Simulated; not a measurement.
## What SrNbO3 (Pm-3m) distorts into

Aim: this structure of SrNbO3 (Pm-3m) is to be tested for unstable modes, and one is followed downhill.

Method: DFT PBEsol, scalar-relativistic, plane waves, PAW; PAW set soft_1.

## 1. Starting point

Symmetry: Pm-3m, No. 221, cubic system. Conventional cell: a = 4.018 Å, b = 4.018 Å, c = 4.018 Å, α = 90.00°, β = 90.00°, γ = 90.00°. Nearest to Sr lie 12 O at 2.84 Å. Nb has 6 O at 2.01 Å nearest. O has 2 Nb at 2.01 Å and 4 Sr at 2.84 Å nearest. Farther neighbours and most contacts between anions are not listed.

## 2. The dispersion

The cell comes from relaxations at this level that are not shown. Stability and thermal properties need the whole zone. Linear response on a 4×4×4 q mesh gives force constants as far as a supercell of that size would.

File input.yaml:

```yaml
crystal:
  lattice:
    - [4.0179897552, 0.0, 0.0]
    - [0.0, 4.0179897552, 0.0]
    - [0.0, 0.0, 4.0179897552]
  atoms:
    - { symbol: Sr, position: [0.5, 0.5, 0.5] }
    - { symbol: Nb, position: [0.0, 0.0, 0.0] }
    - { symbol: O, position: [0.0, 0.5, 0.0] }
    - { symbol: O, position: [0.0, 0.0, 0.5] }
    - { symbol: O, position: [0.5, 0.0, 0.0] }
kpoints:
  mp_grid: { grid: [12, 12, 12] }
hamiltonian:
  xc: pbesol
  pseudopotentials: { kind: paw, paw: { folder: soft_1 }, xc_functional: pbe }
scf:
  occupations: { method: methfessel_paxton, width: 0.2 }
output:
  eigenvalues: true
phonons:
  method: dfpt
  qmesh: [4, 4, 4]
  temperatures: { t_max: 1000, t_step: 50 }
  qpath:
    path:
      - [[0.0, 0.0, 0.0], [0.0, 0.5, 0.0], [0.5, 0.5, 0.0], [0.0, 0.0, 0.0], [0.5, 0.5, 0.5], [0.0, 0.5, 0.0]]
      - [[0.5, 0.5, 0.5], [0.5, 0.5, 0.0]]
    npoints: 10
```

Command:

```bash
$ dft run input.yaml --threads 4 --pin off --max-ram 10240MiB --backend cpu --events-out ev --progress --plain --runs-dir out
```

Numbers of over 12 decimals in the logs are rounded to 6 here.

Log:

```text
Engine: dft, x86_64-unknown-linux-gnu
Pseudopotentials: kind: paw
Pseudopotential: Sr, paw, valence charge 10, recommended cutoff 420 eV (normal), soft_1/Sr.paw
Pseudopotential: Nb, paw, valence charge 13, recommended cutoff 420 eV (normal), soft_1/Nb.paw
Pseudopotential: O, paw, valence charge 6, recommended cutoff 420 eV (normal), soft_1/O.paw
Functional definition: PBEsol
  exchange = pbesol_x
  correlation = pbesol_c
Crystal: 5 atoms, lattice volume = 64.867 Å³
Basis set: ecut = 420 eV, 1309 PW (Γ), exchange–correlation on 54×54×54 points (8 copies of the dense FFT grid, shifted against one another)
Bands: 26, of which v1, the nominal top of the filled ones, is band 21 counted from 1 (20 counted from 0)
Symmetry: 48 space group operations
k-points: 84 of 1728
Non-local potential: Sr, projectors of the file, l = 0: 3, l = 1: 2, l = 2: 2
Non-local potential: Nb, projectors of the file, l = 0: 3, l = 1: 2, l = 2: 2, l = 3: 1
Non-local potential: O, projectors of the file, l = 0: 2, l = 1: 2, l = 2: 1
PAW form: soft (Blöchl's): semilocal exchange-correlation on the pseudo side does not see the compensation charge
PAW frozen core: Sr, regenerated for the run's functional, and the local potential with it (the file was generated under x = pbe(κ = 0.804, μ = 0.219515), c = pbe(β = 0.066725))
PAW frozen core: Nb, regenerated for the run's functional, and the local potential with it (the file was generated under x = pbe(κ = 0.804, μ = 0.219515), c = pbe(β = 0.066725))
PAW frozen core: O, regenerated for the run's functional, and the local potential with it (the file was generated under x = pbe(κ = 0.804, μ = 0.219515), c = pbe(β = 0.066725))
PAW one-centre angular grid: Sr, 110 points (default); XC on 64 Gauss nodes
PAW one-centre angular grid: Nb, 590 points (default); XC on 64 Gauss nodes
PAW one-centre angular grid: O, 110 points (default); XC on 64 Gauss nodes
Initial density: superposition of atomic densities (chi_scale 0.1, normalization cell, long waves kept (reshape's long-wave potential 0.00 eV rms))
Initial wavefunctions: pseudopotential atomic-orbital guess
Functional: x = pbesol(κ = 0.804, μ = 0.123457), c = pbesol(β = 0.046)
SCF iter   1: F=—  HF=-9677.812092 eV  |F-HF|=—  |Δ(HF+E_count)|=         —  Δρ=5.71e-2  dr2=2.37e0  ethr=3.10e-3  ⟨swp⟩=7.2  Hψ=26855  notcnv=0
automatic band count: the SCF goes on with 31 bands, as 26 were too few: the levels above may hold too much charge
preconditioner: auto → Kerker (q_TF=auto, 2.527 Å⁻¹)  [metal: Δε(μ)=0.063 eV  Ē_g=14.857 eV  σ=0.200 eV  W_gap=0.26  n_scr=18 (ndim 8)  ℏωp=25.7 eV  f_vac=0.000  D(μ)=1.43/eV (n_scr^D=6)]
SCF iter   2: F=—  HF=-9677.450751 eV  |F-HF|=—  |Δ(HF+E_count)|=   3.61e-1  S|Δr|=    0.00e0  Δρ=3.25e-2  dr2=8.62e-1  ethr=3.10e-3  ⟨swp⟩=2.1  Hψ=3968  notcnv=0  defer=151
SCF iter   3: F=—  HF=-9677.223089 eV  |F-HF|=—  |Δ(HF+E_count)|=   2.28e-1  S|Δr|=    0.00e0  Δρ=6.21e-3  dr2=3.49e-2  ethr=2.10e-3  ⟨swp⟩=2.4  Hψ=4675  notcnv=0  defer=153
SCF iter   4: F=—  HF=-9677.217608 eV  |F-HF|=—  |Δ(HF+E_count)|=   5.48e-3  S|Δr|=    0.00e0  Δρ=1.99e-3  dr2=2.75e-3  ethr=8.51e-5  ⟨swp⟩=2.4  Hψ=4294  notcnv=0  defer=149
SCF iter   5: F=—  HF=-9677.217710 eV  |F-HF|=—  |Δ(HF+E_count)|=   1.02e-4  S|Δr|=    0.00e0  Δρ=1.70e-3  dr2=1.35e-3  ethr=6.72e-6  ⟨swp⟩=2.6  Hψ=3879  notcnv=0  defer=149
SCF iter   6: F=—  HF=-9677.217428 eV  |F-HF|=—  |Δ(HF+E_count)|=   2.82e-4  S|Δr|=    0.00e0  Δρ=2.61e-4  dr2=3.32e-5  ethr=3.29e-6  ⟨swp⟩=2.0  Hψ=3302  notcnv=0  defer=149
SCF iter   7: F=—  HF=-9677.217446 eV  |F-HF|=—  |Δ(HF+E_count)|=   1.73e-5  S|Δr|=    0.00e0  Δρ=6.94e-5  dr2=3.61e-6  ethr=8.10e-8  ⟨swp⟩=2.4  Hψ=3690  notcnv=0  defer=149
SCF iter   8: F=—  HF=-9677.217447 eV  |F-HF|=—  |Δ(HF+E_count)|=   1.82e-6  S|Δr|=    0.00e0  Δρ=1.32e-5  dr2=1.33e-7  ethr=8.81e-9  ⟨swp⟩=2.3  Hψ=3681  notcnv=0  defer=151
SCF iter   9: F=—  HF=-9677.217447 eV  |F-HF|=—  |Δ(HF+E_count)|=   9.93e-8  S|Δr|=    0.00e0  Δρ=3.41e-6  dr2=1.22e-8  ethr=3.24e-10  ⟨swp⟩=2.3  Hψ=3701  notcnv=0  defer=151
SCF iter  10: F=—  HF=-9677.217447 eV  |F-HF|=—  |Δ(HF+E_count)|=   4.36e-9  S|Δr|=    0.00e0  Δρ=9.62e-7  dr2=6.29e-10  ethr=2.98e-11  ⟨swp⟩=2.5  Hψ=3709  notcnv=0  defer=151
SCF iter  11: F=-9677.217447 eV  HF=-9677.217447 eV  |F-HF|=7.28e-12  |Δ(HF+E_count)|=  2.35e-10  S|Δr|=    0.00e0  Δρ=1.47e-7  dr2=9.70e-12  ethr=1.00e-12  ⟨swp⟩=12.6  Hψ=16268  notcnv=0
SCF 1 converged in 11 iterations: F = -9677.217447 eV  dr2 = 9.70e-12
  greatest PAW one-centre occupation: 0.998 electrons in one spin orbital (limit 2), on the Nb atom at site 1 (counted from 0), in its partial waves of l = 0
phonons: the bands overlap, so this run is a metal and interpolates without the dipole-dipole term. If the crystal is really an insulator or semiconductor, its LO-TO splitting is missing
NSCF: frozen V_eff on 84 k-points
NSCF: frozen V_eff on 343 k-points
DFPT response loops at q = (0, 0, 0) (fractional): preconditioner auto → Kerker (q_TF=auto, 2.527 Å⁻¹) (partly filled bands, converged f_vac=0.001); β = 1.00, the filter's whole step (`scf.mixing.beta` (0.50) is not read by the response loops under this deck's `scf.mixing.preconditioner`; to damp them name `kerker` or `kerker_dos`, under which they read `scf.mixing.beta`, and type it under 1.00, their step now; both keys bind the ground state too); Broyden in place of MSR1
NSCF: frozen V_eff on 1176 k-points
DFPT response loops at q = (0, 0, 0.25) (fractional): mixed as the last ones told, above
NSCF: frozen V_eff on 686 k-points
DFPT response loops at q = (0, 0, -0.5) (fractional): mixed as the last ones told, above
NSCF: frozen V_eff on 2016 k-points
DFPT response loops at q = (0, 0.25, 0.25) (fractional): mixed as the last ones told, above
NSCF: frozen V_eff on 1176 k-points
DFPT response loops at q = (0, 0.25, -0.5) (fractional): mixed as the last ones told, above
NSCF: frozen V_eff on 686 k-points
DFPT response loops at q = (0, -0.5, -0.5) (fractional): mixed as the last ones told, above
NSCF: frozen V_eff on 3456 k-points
DFPT response loops at q = (0.25, 0.25, 0.25) (fractional): mixed as the last ones told, above
NSCF: frozen V_eff on 2016 k-points
DFPT response loops at q = (0.25, 0.25, -0.5) (fractional): mixed as the last ones told, above
NSCF: frozen V_eff on 1176 k-points
DFPT response loops at q = (0.25, -0.5, -0.5) (fractional): mixed as the last ones told, above
NSCF: frozen V_eff on 686 k-points
DFPT response loops at q = (-0.5, -0.5, -0.5) (fractional): mixed as the last ones told, above
SCF converged after 11 iterations
Stability not checked: this state was not tested for a lower state beside it, because cold or Methfessel-Paxton smearing, or corrected tetrahedra, fill the levels in a way that the test cannot read (fill_not_monotonic; see scf.lower_state_search)
Free energy (F): -9677.217447 eV
Harris-Foulkes:  -9677.217447 eV  (|F-HF|=7.28e-12)
Internal energy: -9677.220363 eV  (E = F + TS)
E sigma→0 (E₀):  -9677.218176 eV
Entropy (-TS):   0.002915 eV (0.583 meV/atom)
Fermi energy:    13.704802 eV
Step filling:    the computed levels leave a gap of 0.0290 eV = 0.1 smearing widths at the electron count; against every level under it full and every level over it empty, smearing changes F+E_penalty+E_count by +0.993 meV and its σ→0 estimate by +0.264 meV
--- Per-component energies (eV) ---
  E_band       = -160.102300
  E_kinetic    = 1114.458775
  E_local      = -2393.558143  (includes V_loc(G=0)·N_el)
  E_nonlocal   = 484.896673
  E_hartree    = 777.597853
  E_xc         = -553.106488
  E_vxc        = -631.133739  (∫ρ·V_xc dr)
  E_paw        = -6135.912442  (= ΣΔE_a)
  E_vpaw       = -289.963817  (= ΣTr[D̂ρ^β])
  E_aug_tail   = 0.002275  (compensation charges beyond the density's cutoff)
  E_ewald      = -2972.027787
  E_core_change = 0.428921  (= ΣΔE_core)
  E_smearing   = 0.002915  (= −TS)
  E_closure    = -0.000000  (closes the sum)
  Σ components = -9677.217447   (vs F -9677.217447, Δ=0.00e0)
--- Band table (eV; the first three rows and the last of 84) ---
  k-point 0: bands = [... 17 lower, 9.5727, 9.5727, 9.5727, 12.3868, 12.3868, 12.3868, 15.2652, 15.2652, ... 6 higher]
  k-point 1: bands = [... 17 lower, 9.3154, 9.5383, 9.5383, 12.4051, 12.5895, 12.5895, 15.3649, 15.3810, ... 6 higher]
  k-point 2: bands = [... 17 lower, 8.7495, 9.4766, 9.4766, 12.4563, 13.1034, 13.1034, 15.6423, 15.6955, ... 6 higher]
  k-point 83: bands = [... 17 lower, 9.9677, 9.9677, 9.9677, 16.3855, 16.3855, 16.3855, 16.5752, 16.5752, ... 6 higher]
--- Phonons (Γ-DFPT): 4 representative perturbations + reference (Σ response iterations 12) ---
  ASR residual: 3.270e-4 → 0.000e0 eV/Å²; symmetrization residual: 3.423e-6 eV/Å²
  ASR residual per site (eV/Å²): 2.67e-4 3.27e-4 2.35e-4 2.35e-4 2.35e-4
  Γ frequencies (cm⁻¹): 0.00 0.00 0.00 88.68 88.68 88.68 290.53 290.53 290.53 360.02 360.02 360.02 618.14 618.14 618.14
--- Phonons (arbitrary-q DFPT): 10 irreducible q on the 4×4×4 mesh ---
  q = [0.0000, 0.0000, 0.0000] (star 1, of the zone-centre solve; hermiticity 2.95e-7, symmetrization 6.43e-14): -0.00 0.00 0.00 88.68 88.68 88.68 290.53 290.53 290.53 360.02 360.02 360.02 618.14 618.14 618.14
  q = [0.0000, 0.0000, 0.2500] (star 6, 9 solved perturbations in 4536 linear systems a pass and spin channel, the states on 588 of 1728 k-point pairs; hermiticity 4.17e-7, symmetrization 6.95e-14): 57.51 57.51 96.28 96.28 105.53 178.79 278.56 278.56 302.54 343.53 343.53 414.64 610.83 610.83 650.58
  q = [0.0000, 0.0000, -0.5000] (star 3, 9 solved perturbations in 2646 linear systems a pass and spin channel, the states on 343 of 1728 k-point pairs; hermiticity 1.95e-7, symmetrization 1.51e-10): 70.51 70.51 110.56 110.56 130.57 226.10 273.13 273.13 311.58 337.32 337.32 458.33 603.19 603.19 635.13
  q = [0.0000, 0.2500, 0.2500] (star 12, 9 solved perturbations in 7686 linear systems a pass and spin channel, the states on 1008 of 1728 k-point pairs; hermiticity 2.50e-7, symmetrization 1.72e-14): 66.66 79.09 102.29 116.96 147.82 197.56 235.06 277.80 317.34 333.47 375.08 411.92 603.39 643.37 656.25
  q = [0.0000, 0.2500, -0.5000] (star 12, 15 solved perturbations on 588 of 1728 k-point pairs; hermiticity 2.45e-7, symmetrization 1.53e-10): 69.41 81.43 106.55 133.18 137.39 200.59 248.18 279.43 304.79 358.71 370.75 442.97 595.54 639.36 678.97
  q = [0.0000, -0.5000, -0.5000] (star 3, 9 solved perturbations in 2646 linear systems a pass and spin channel, the states on 343 of 1728 k-point pairs; hermiticity 3.25e-7, symmetrization 1.58e-10): -95.32 69.59 92.08 92.08 159.85 244.17 244.17 286.28 286.28 403.70 403.70 407.05 587.85 640.41 709.85
  q = [0.2500, 0.2500, 0.2500] (star 8, 4 solved perturbations in 4536 linear systems a pass and spin channel, the states on 1728 of 1728 k-point pairs; hermiticity 1.37e-7, symmetrization 1.48e-13): 81.82 81.82 91.96 147.51 147.51 186.94 227.86 290.93 290.93 366.45 366.45 406.79 642.48 642.48 661.57
  q = [0.2500, 0.2500, -0.5000] (star 12, 9 solved perturbations in 7686 linear systems a pass and spin channel, the states on 1008 of 1728 k-point pairs; hermiticity 1.78e-7, symmetrization 1.53e-10): 81.09 84.73 97.80 134.21 135.75 158.93 238.02 291.10 306.10 372.64 375.91 430.41 645.00 652.79 702.85
  q = [0.2500, -0.5000, -0.5000] (star 6, 9 solved perturbations in 4536 linear systems a pass and spin channel, the states on 588 of 1728 k-point pairs; hermiticity 2.48e-7, symmetrization 1.56e-10): -94.50 84.93 94.78 94.78 138.01 138.01 248.81 311.95 311.95 400.86 400.86 402.01 659.27 673.40 739.05
  q = [-0.5000, -0.5000, -0.5000] (star 1, 4 solved perturbations in 931 linear systems a pass and spin channel, the states on 343 of 1728 k-point pairs; hermiticity 9.55e-9, symmetrization 1.72e-10): -92.04 -92.04 -92.04 97.48 97.48 97.48 319.82 319.82 319.82 396.89 396.89 396.89 691.65 691.65 771.79
  sum rule: each row above includes the acoustic sum rule's correction from the zone centre's row sums; it moved no ω² by more than (2.00 cm⁻¹)²
  mesh force constants: q→R imaginary residual 1.03e-18; ASR residual 3.270e-4 → 0.000e0 eV/Å²; symmetrization residual 2.487e-14 eV/Å²
  interpolated dispersion: 62 rows × 15 modes
  density of states and harmonic sums: on the 16×16×16 q-mesh, interpolated from the force constants of a 4×4×4 supercell (no non-analytic term)
  largest difference from the sums on the solved wave vectors: F 1.22e-2 eV, S 1.31e-5 and C_V 5.16e-6 eV/K
  zero-point energy: 0.285386 eV/cell   skipped modes (ω ≤ 0): 54, of them read as no rigid motion or as one in doubt: 51 (2.227e-1 modes/cell left out, lowest -95.32 cm⁻¹)   left out of the sums: 1.49e-2 of the cell's modes: C_V's classical limit lies that fraction below 3 k_B per atom; for a crystal, a wire or a layer, F and S can be off by more, and a phonons.interpolated_qmesh denser along its periods is the remedy for the sampling
```

Elapsed: 15 min, on 4 threads of Intel Xeon 6975P-C (Granite Rapids), shared host; peak memory 5.9 GiB; 57 min of CPU time.

Reading the cycles: dr2 is the Hartree energy of the density residual (eV), the measure of convergence; HF is the Harris–Foulkes estimate of the energy, which meets the free energy F at convergence.

Numbers from this step:

* volume per atom: 12.97 Å³
* gap on the k-mesh: 0 eV
* sum-rule residual before enforcement: 3.27e-4 eV/Å²
* lowest frequency on the path: -95.32 cm⁻¹
* point group: m-3m
* highest frequency on the path or at a solved wavevector: 771.8 cm⁻¹
* highest optical mode at the zone centre (no LO-TO term): 618.1 cm⁻¹
* lowest optical zone-centre mode: 88.68 cm⁻¹
* lowest mode on the q mesh (acoustic modes at Γ apart): -95.32 cm⁻¹

Frequencies (cm⁻¹) solved at each irreducible wavevector; negative means imaginary. Frequencies by wavevector, by row:

```csv
q in reciprocal lattice units,star,mode 1,mode 2,mode 3,mode 4,mode 13,mode 14,mode 15
0 0 0,1,0,0,0,88.7,618.1,618.1,618.1
0 0 0.25,6,57.5,57.5,96.3,96.3,610.8,610.8,650.6
0 0 -0.5,3,70.5,70.5,110.6,110.6,603.2,603.2,635.1
0 0.25 0.25,12,66.7,79.1,102.3,117,603.4,643.4,656.2
0 0.25 -0.5,12,69.4,81.4,106.5,133.2,595.5,639.4,679
0 -0.5 -0.5,3,-95.3,69.6,92.1,92.1,587.9,640.4,709.9
0.25 0.25 0.25,8,81.8,81.8,92,147.5,642.5,642.5,661.6
0.25 0.25 -0.5,12,81.1,84.7,97.8,134.2,645,652.8,702.9
0.25 -0.5 -0.5,6,-94.5,84.9,94.8,94.8,659.3,673.4,739
-0.5 -0.5 -0.5,1,-92,-92,-92,97.5,691.6,691.6,771.8
```

Interpolated from a 4×4×4 q mesh. Phonon branches along the path, in cm⁻¹:

```csv
point,branch 1,branch 2,branch 3,branch 4,branch 12,branch 13,branch 14,branch 15
Γ,0,0,0,89,360,618,618,618
halfway,58,58,96,96,415,611,611,651
X,70,70,111,111,458,603,603,635
halfway,69,81,106,133,443,596,639,679
M,-95,70,92,92,407,588,640,710
halfway,67,79,102,117,412,603,643,656
Γ,0,0,0,89,360,618,618,618
halfway,82,82,92,148,407,642,642,662
R,-92,-92,-92,98,397,692,692,772
halfway,81,85,98,134,430,645,653,703
X,70,70,111,111,458,603,603,635
jump to R,-92,-92,-92,98,397,692,692,772
halfway,-94,85,95,95,402,659,673,739
M,-95,70,92,92,407,588,640,710
```

Symmetry leaves 10 wavevectors to solve. The lowest mode among them, the acoustic zeros apart, lies at q = (0, -0.5, -0.5) and is imaginary, 95.3i cm⁻¹, so the energy falls along it.

## 3. The mode frozen in, largest atomic shift 0 Å

The mode followed lies at q = (-0.5, -0.5, -0.5) with frequency 92.0i cm⁻¹ and is 3-fold degenerate, one of the unstable modes though not the softest. At small amplitude the distorted cell has space group no. 74 by a symmetry search on the positions. The undistorted cell that holds it gives the zero of energy on the same k mesh.

System of this step: SrNbO3. The structure is cubic, space group Pm-3m (No. 221). The conventional cell has a = 4.018 Å, b = 4.018 Å, c = 4.018 Å, α = 90.00°, β = 90.00°, γ = 90.00°. Nearest to Sr lie 12 O at 2.84 Å. Nb has 6 O at 2.01 Å nearest. O has 2 Nb at 2.01 Å and 4 Sr at 2.84 Å nearest. Farther neighbours and most contacts between anions are not listed.

File input.yaml:

```yaml
crystal:
  lattice:
    - [4.0179897552, 4.0179897552, 0.0]
    - [4.0179897552, 0.0, 4.0179897552]
    - [4.0179897552, 0.0, -4.0179897552]
  atoms:
    - { symbol: Sr, position: [0.5, 0.25, 0.75] }
    - { symbol: Sr, position: [0.5, 0.75, 0.25] }
    - { symbol: Nb, position: [0.0, 0.0, 0.0] }
    - { symbol: Nb, position: [0.0, 0.5, 0.5] }
    - { symbol: O, position: [0.5, 0.75, 0.75] }
    - { symbol: O, position: [0.5, 0.25, 0.25] }
    - { symbol: O, position: [0.0, 0.25, 0.75] }
    - { symbol: O, position: [0.0, 0.75, 0.25] }
    - { symbol: O, position: [0.0, 0.75, 0.75] }
    - { symbol: O, position: [0.0, 0.25, 0.25] }
kpoints:
  mp_grid: { grid: [10, 10, 10] }
hamiltonian:
  xc: pbesol
  pseudopotentials: { kind: paw, paw: { folder: soft_1 }, xc_functional: pbe }
scf:
  occupations: { method: methfessel_paxton, width: 0.2 }
output:
  forces: true
  stress: true
  eigenvalues: true
```

Log:

```text
[...]
Crystal: 10 atoms, lattice volume = 129.735 Å³
Basis set: ecut = 420 eV, 2637 PW (Γ), exchange–correlation on 80×80×80 points (8 copies of the dense FFT grid, shifted against one another)
Bands: 51, of which v1, the nominal top of the filled ones, is band 41 counted from 1 (40 counted from 0)
Symmetry: 96 space group operations
[...]
k-points: 47 of 1000
[...]
k-point 0: bands = [... 37 lower, 9.9691, 9.9691, 9.9691, 12.3860, 12.3860, 12.3860, 15.2658, 15.2658, ... 6 higher]
  k-point 1: bands = [... 37 lower, 9.8993, 9.8993, 9.9384, 12.5156, 12.5484, 12.5484, 15.3857, 15.3857, ... 6 higher]
  k-point 2: bands = [... 37 lower, 9.7144, 9.7144, 9.8493, 12.8625, 12.9430, 12.9430, 15.7297, 15.7297, ... 6 higher]
  k-point 46: bands = [... 37 lower, 9.1017, 9.1190, 9.5679, 13.5754, 14.3130, 15.1074, 15.1200, 15.2327, ... 6 higher]
[key lines of the parts left out:]
SCF converged after 8 iterations
Free energy (F): -19354.427831 eV
Fermi energy:    13.646529 eV
P = ⅓ Tr σ = 0.0218 GPa (0.218 kbar)
```

Elapsed: 2.6 s, on 4 threads; peak memory 0.65 GiB.

This step gave:

```yaml
pressure: 0.02185 GPa
energy_from_the_undistorted_cell: 0 meV/atom
```

The run ends at a pressure of 0.02 GPa.

(Part 1 of 3 ends here.)

[Logs are printed without paths, hosts, clocks, repeated set-up lines and the standing remarks that a program may print on its own settings, such as how far it seeks lower states.]

[Hosts, paths, dates, database ids (printed as entryN), source tags and the programs' standing remarks are cut or masked in the printed files.]
